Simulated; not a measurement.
**Where V_Al-H4 puts its levels in the gap of AlP (F-43m)**

Wanted: the transition levels of a complex in AlP (F-43m), from a cell of 64 host atoms with 1 Al taken out and 4 H put in.

Calculated with an electronic-structure code; place-levels on PBE runs: charge-transition levels and formation energies with image-charge correction and potential alignment at the atomic sites.

## (1) Starting point

The cell holds 67 atoms: 31 Al, 32 P and 4 H. Cell: a = 11.014 Å, b = 11.014 Å, c = 11.014 Å, α = 90.0°, β = 90.0°, γ = 90.0°. It derives from AlP (space group F-43m). Nearest the centre at fractional (0.500, 0.500, 0.500): H64 at 0.94 Å, H67 at 0.94 Å, H66 at 0.94 Å, H65 at 0.94 Å, P53 at 2.38 Å, P8 at 2.38 Å, P46 at 2.38 Å, P31 at 2.38 Å.

The host's dielectric constants go in as inputs: 8.12 for the electrons alone, 10.38 with the ions, from a response run on this crystal (DFPT, PBE) at that run's own cell.

The cell's shortest repeat is 11.0 Å.

## (2) Charge states

Levels follow from differences of total energies between charge states, each relaxed by itself.

Random displacements of about 0.05 Å break the site symmetry at the start, so that the relaxation can reach a distorted minimum if there is one. Forces are taken at the zone centre alone. The cell holds 1 electron fewer than the neutral one, with a uniform background that keeps it neutral on the whole.

The sampling was tested on the host first: at the k-points planned (1x1x1 Gamma-centred) its energy lies 0.050 eV an atom from the dense-mesh value, so the final energies take a denser sampling.

One state's input; the others differ in charge, spin, start and seed, and in occupations where the table says so.

The input, qp1.relax_smeared/input.yaml:

```yaml
crystal:
  lattice:
    - [11.01445076, 0.0, 0.0]
    - [0.0, 0.0, -11.01445076]
    - [0.0, 11.01445076, 0.0]
  atoms:
    - { symbol: Al, position: [0.0, 0.0, 0.0] }
    - { symbol: Al, position: [0.0, 0.25, 0.25] }
[... 5 atom lines left out ...]
    - { symbol: P, position: [0.375, 0.375, 0.375] }
[... 3 atom lines left out ...]
    - { symbol: Al, position: [0.25, 0.25, 0.5] }
[... 6 atom lines left out ...]
    - { symbol: Al, position: [0.25, 0.5, 0.25] }
[... 7 atom lines left out ...]
    - { symbol: Al, position: [0.25, 0.5, 0.75] }
    - { symbol: Al, position: [0.25, 0.75, 0.5] }
[... 2 atom lines left out ...]
    - { symbol: P, position: [0.375, 0.625, 0.625] }
[... 2 atom lines left out ...]
    - { symbol: Al, position: [0.5, 0.25, 0.25] }
[... 7 atom lines left out ...]
    - { symbol: Al, position: [0.5, 0.25, 0.75] }
[... 1 atom line left out ...]
    - { symbol: Al, position: [0.75, 0.25, 0.5] }
[... 1 atom line left out ...]
    - { symbol: P, position: [0.625, 0.375, 0.625] }
[... 3 atom lines left out ...]
    - { symbol: Al, position: [0.5, 0.75, 0.25] }
    - { symbol: Al, position: [0.75, 0.5, 0.25] }
[... 1 atom line left out ...]
    - { symbol: P, position: [0.625, 0.625, 0.375] }
[... 3 atom lines left out ...]
    - { symbol: Al, position: [0.5, 0.75, 0.75] }
    - { symbol: Al, position: [0.75, 0.5, 0.75] }
    - { symbol: Al, position: [0.75, 0.75, 0.5] }
[... 4 atom lines left out ...]
    - { symbol: H, position: [0.450467, 0.450467, 0.450467] }
    - { symbol: H, position: [0.450467, 0.549533, 0.549533] }
    - { symbol: H, position: [0.549533, 0.450467, 0.549533] }
    - { symbol: H, position: [0.549533, 0.549533, 0.450467] }
  host:
    repeats: [2, 2, 2]
    atoms:
      - { symbol: Al, position: [0.0, 0.0, 0.0] }
      - { symbol: Al, position: [0.0, 0.5, 0.5] }
      # ... 6 more atoms of the perfect host
total_charge: 1
basis:
  ecutwfc: 420
  xc_grid: 2
hamiltonian:
  xc: pbe
kpoints:
  mp_grid: { grid: [1, 1, 1] }
scf:
  occupations: { method: fermi_dirac, width: 0.01 }
  max_iter: 100
output:
  forces: true
  charged_corrections:
    epsilon: 8.12
    static_epsilon: 10.38
    defect_position: [0.5, 0.5, 0.5]
relax:
  f_tol: 0.01
  max_steps: 80
  random_displacement: { amplitude: 0.05, seed: 6403 }
checkpoint:
  write: "../qp1.relax_smeared.run"
  compress: false
  write_wavefunctions: true
  write_every: 100000
```

Started as:

```console
> dft run input.yaml --threads 4 --pin off --max-ram 7536MiB --backend cpu --events-out ev --progress --plain --runs-dir out
```

The relaxed structure is kept and the sampling changed to a 2×2×2 shifted mesh.

The run of this state that the levels use, under PBE:

The input, qp1.point/input.yaml:

```yaml
crystal:
  checkpoint: "../qp1.relax_smeared.run"
  host: checkpoint
total_charge: 1
basis:
  ecutwfc: 420
  xc_grid: 2
hamiltonian:
  xc: pbe
kpoints:
  mp_grid: { grid: [2, 2, 2], shift: [0.5, 0.5, 0.5] }
scf:
  occupations: { method: fermi_dirac, width: 0.01 }
  max_iter: 100
output:
  forces: true
  eigenvalues: true
  charged_corrections:
    epsilon: 8.12
    static_epsilon: 10.38
    defect_position: [0.5, 0.5, 0.5]
  eigenstates: { localisation: true }
  populations: true
  band_densities: [{ bands: [v1, v1] }, { bands: [c1, c1] }]
  write_density: true
  write_potential: true
  volumetric_format: npy
  elf: true
checkpoint:
  read: "../qp1.relax_smeared.run"
  write: "../qp1.point.run"
  compress: false
  write_wavefunctions: false
  write_every: 100000
```

Relaxations under PBE at the zone centre alone; times on 4 threads of Arm Neoverse V2, shared host:

```
charge  moment (μB)  occupations    outcome  steps  largest displacement against the far atoms (Å)  time
    +1            0  fermi-dirac  converged      5                                            0.28  21 s
     0            1  fermi-dirac  converged      6                                            0.30  60 s
```

Single points under PBE at a 2×2×2 shifted mesh; times on 4 threads of Arm Neoverse V2, shared host:

```
charge  moment (μB)  occupations    outcome     time
    +1            0  fermi-dirac  converged     64 s
     0            1  fermi-dirac  converged  2.5 min
```

Distances (Å) from the ideal centre to the nearest atoms after relaxation with PBE:

```
charge  moment (μB)      1.      2.      3.      4.      5.      6.
     0            1  H 1.21  H 1.22  H 1.22  H 1.25  P 2.63  P 2.63
    +1            0  H 1.22  H 1.22  H 1.23  H 1.23  P 2.64  P 2.64
```

## (3) Levels against the band edges, PBE

A charged cell interacts with its images and the background, and its potential has another zero than the host's. place-levels removes the first by a point-charge model, screened by the static dielectric constant since the ions have relaxed around the charge, and the second by comparing potentials at atoms far from the defect.

The host is a run of the defect-free crystal in the same cutoffs, grids and k-points, so that basis and sampling errors cancel in part in the differences. Its band edges come from a run of the primitive cell that searches the zone for them. Chemical potentials are energies per atom of Al (fcc) and H (H2 molecule), run with the same functional and cutoff.

The input, levels.point.yaml:

```yaml
host:
  run: host.point.run
  levels_from: { run: edges.point.run }
states: [qp1.point.run, q0_M1.point.run]
geometry_from:
  qp1.point.run: qp1.relax_smeared.run
  q0_M1.point.run: q0_M1.relax_smeared.run
chemical_potentials:
  Al:
    energy: -537.508027
    dataset: <sha256 of the dataset>
  H:
    energy: -15.87217
    dataset: "<sha256 of the dataset>"
epsilon: 8.12
static_epsilon: 10.38
vertical:
  - { from: qp1.point.run, to: qp1.point_neutral.run }
```

Started as:

```console
> dft place-levels levels.point.yaml -- --threads 4 --pin off --max-ram 7536MiB
```

Numbers of over 12 decimals in the logs are rounded to 6 here.

Log:

```text
[... repeated set-up lines and file paths are left out, and long positions are rounded to six places ...]
(+1/0) 1.707 eV above the valence edge (+1.905 eV without the band-filling correction), in the conduction band
formation energy of charge +1: +0.946 eV with the Fermi level at the valence edge
formation energy of charge 0: +2.653 eV with the Fermi level at the valence edge
vertical +1 to 0: no energy, since no alignment is typed
  the change from vertical[0].from (qp1.point.run) to vertical[0].to (qp1.point_neutral.run): by its potential at epsilon 8.12 it stands at 1.000 0.000 1.000, with an rms radius of about 9.2 Å (5.3 5.3 5.3 Å across the planes of the cell's vectors); [...]
  edges by pbe of host.levels_from (edges.point.run), its mesh sampled to repeats of 35.05 Å (the valence edge +0.144 eV and the conduction edge -0.456 eV from those of the host's own run), gap 1.632 eV; the host is sampled to repeats of 31.15 Å
  the defect's cells are sampled to repeats of 31.15 Å, like sampling
  charge +1: -40952.0234 eV with its correction of +0.082 eV, at epsilon 10.38, aligned at sites: -0.0965 eV, mean over 35 atomic sites at or beyond 5.51 Å from the defect at [0.5000, 0.5000, 0.5000], with +0.000000 for the charge's moments and without [...]
  charge 0: +0.000 eV for its dipole among its images, +0.000 omitted
  states[1] (q0_M1.point.run): levels filled in part (TS 0.001 eV): its energy is of no whole electron's
  of states[0] (qp1.point.run): how wide its charge is, is not read beside other atoms or cores, and a band state would take no correction. [...]
  of states[1] (q0_M1.point.run): a band-filling correction moves a carrier to the host's band edge, which changes its energy by -0.198 eV
  of vertical[0].from (qp1.point.run): it parts from the run at its places by a charge that spreads by about 5.3 Å along one vector (1.9 Å or more is wide), by its potential at epsilon 8.12, taken for that of held ions (one typed too small widens it), where [...]
  vertical[0].to (qp1.point_neutral.run): levels filled in part (TS 0.009 eV): its energy is of no whole electron's
```

Elapsed: 0.19 s, on 4 threads of Arm Neoverse V2, shared host.

Levels between the charges placed, in eV above the valence top:

```
     gap (eV)  (+1/0)
PBE      1.63    1.71
```

Corrections by state:

```
charge  moment (μB)  image terms and alignment (eV)  band filling (eV)  ε used  over the lowest of its charge, as the program ranks them, band filling apart (eV)
    +1          0.0                           0.082                  -   10.38                                                                              0.000
     0          1.0                           0.000             -0.198       -                                                                              0.000
```

The charged structures listed were also run neutral, and place-levels reads from each pair, by the potential or the spins, how wide the charge is by which they differ; that can be the carrier of either run.

```
charge  rms radius (Å)  spread where it is widest against the cell (Å)  wide from (Å)  reading
    +1             9.2                                            5.29           1.91     wide
```

The neutral runs of these pairs need not share the spin of the lowest neutral state, and very wide values only mean spread over the cell.

From the program's caveats on the states, each cut to its opening words:

- charge +1: how wide its charge is, is not read beside other atoms or cores, and a band state would take no correction
- charge 0 (1 μB): a band-filling correction moves a carrier to the host's band edge, which changes its energy by -0.198 eV

The host's formation energy from the elements is -0.631 eV per atom; it sets how far the chemical potentials can move.

Formation energies (eV), Al-rich (Δμ(Al) = 0.00 eV, Δμ(P) = -1.26 eV, Δμ(H) = 0.00 eV):

```
charge  Fermi level at the valence top  at the conduction bottom
    +1                            0.95                      2.58
     0                            2.65                      2.65
```

Formation energies (eV), P-rich (Δμ(P) = 0.00 eV, Δμ(Al) = -1.26 eV, Δμ(H) = 0.00 eV):

```
charge  Fermi level at the valence top  at the conduction bottom
    +1                           -0.32                      1.32
     0                            1.39                      1.39
```

## (4) Effect of the sampling

The relaxations' own energies give the levels at their sampling, for comparison.

The input, levels.relax_mesh.yaml:

```yaml
host:
  run: host.relax.run
  levels_from: { run: edges.relax.run }
states: [qp1.relax_smeared.run, q0_M1.relax_smeared.run]
chemical_potentials:
  Al:
    energy: -537.508027
    dataset: <sha256 of the dataset>
  H:
    energy: -15.87217
    dataset: "<sha256 of the dataset>"
```

Started as:

```console
> dft place-levels levels.relax_mesh.yaml -- --threads 4 --pin off --max-ram 7536MiB
```

Log:

```text
(+1/0) 1.459 eV above the valence edge, 0.172 eV under the conduction edge
formation energy of charge +1: +0.701 eV with the Fermi level at the valence edge
formation energy of charge 0: +2.161 eV with the Fermi level at the valence edge
  edges by pbe of host.levels_from (edges.relax.run), its mesh sampled to repeats of 35.05 Å (the valence edge -0.040 eV and the conduction edge -0.013 eV from those of the host's own run), gap 1.632 eV; the host is sampled to repeats of 11.01 Å
[... the lines on each state left out ...]
```

Wall time 0.09 s (4 threads).

Levels between neighbouring charges, in eV above the valence top:

```
                       gap (eV)  (+1/0)
the zone centre alone      1.63    1.46
 a 2×2×2 shifted mesh      1.63    1.71
```

Going from the zone centre alone to a 2×2×2 shifted mesh moves formation energies against the elements by up to 0.49 eV; band-filling terms, which differ between samplings, are in these energies.

## (5) Summary of results

* gap of the host: 1.63 eV (PBE)
* level (plus 1/0): 1.71 eV above the valence top, past the conduction bottom (1.90 eV above the valence top without the band-filling term)
* lowest of the charges placed, just above the valence top (0.02 eV): +1
* lowest of the charges placed, just below the conduction bottom (0.02 eV): +1
* lowest formation energy at mid-gap of the charges run, Al-rich: 1.76 eV
* lowest formation energy at mid-gap of the charges run, P-rich: 0.50 eV

Of the charges placed (0 and +1), +1 is the lowest from 0.02 eV above the valence top to 0.02 eV below the conduction bottom, a gap of 1.63 eV. Charges above +1 and below 0 were not placed, so these runs say nothing of levels that involve them. States placed: +1 at 0 μB; 0 at 1 μB. Other spin states or structures, where not listed, weren't placed. The program finds carriers beyond a band edge of the host and adds a band-filling term at charge 0 (-0.20 eV); steps to such a charge show no bound level, and a defect level inside a band would be read the same way. H is taken at its element; compounds, which aren't counted here, bound the chemical potentials and would shift these formation energies. Going from the zone centre alone to a 2×2×2 shifted mesh moves formation energies against the elements by up to 0.49 eV; band-filling terms, which differ between samplings, are in these energies. Keep in mind: PBE makes the gap too small and tends to spread out bound carriers.

[Logs are printed without paths, hosts, clocks, repeated set-up lines and the standing remarks that a program may print on its own settings, such as how far it seeks lower states.]

[Hosts, paths, dates, database ids (printed as entryN), source tags and the programs' standing remarks are cut or masked in the printed files.]

[Where a table of states has a column of steps, it counts the stored structures, which are thinned; the runs took as many ionic steps or more.]

[A defect's name tells the site on which it was built; relaxed atoms can leave that site.]

[For some hosts the program warned that the k-mesh of the response run may be too coarse for force constants and the static dielectric constant; such warnings are not shown here.]
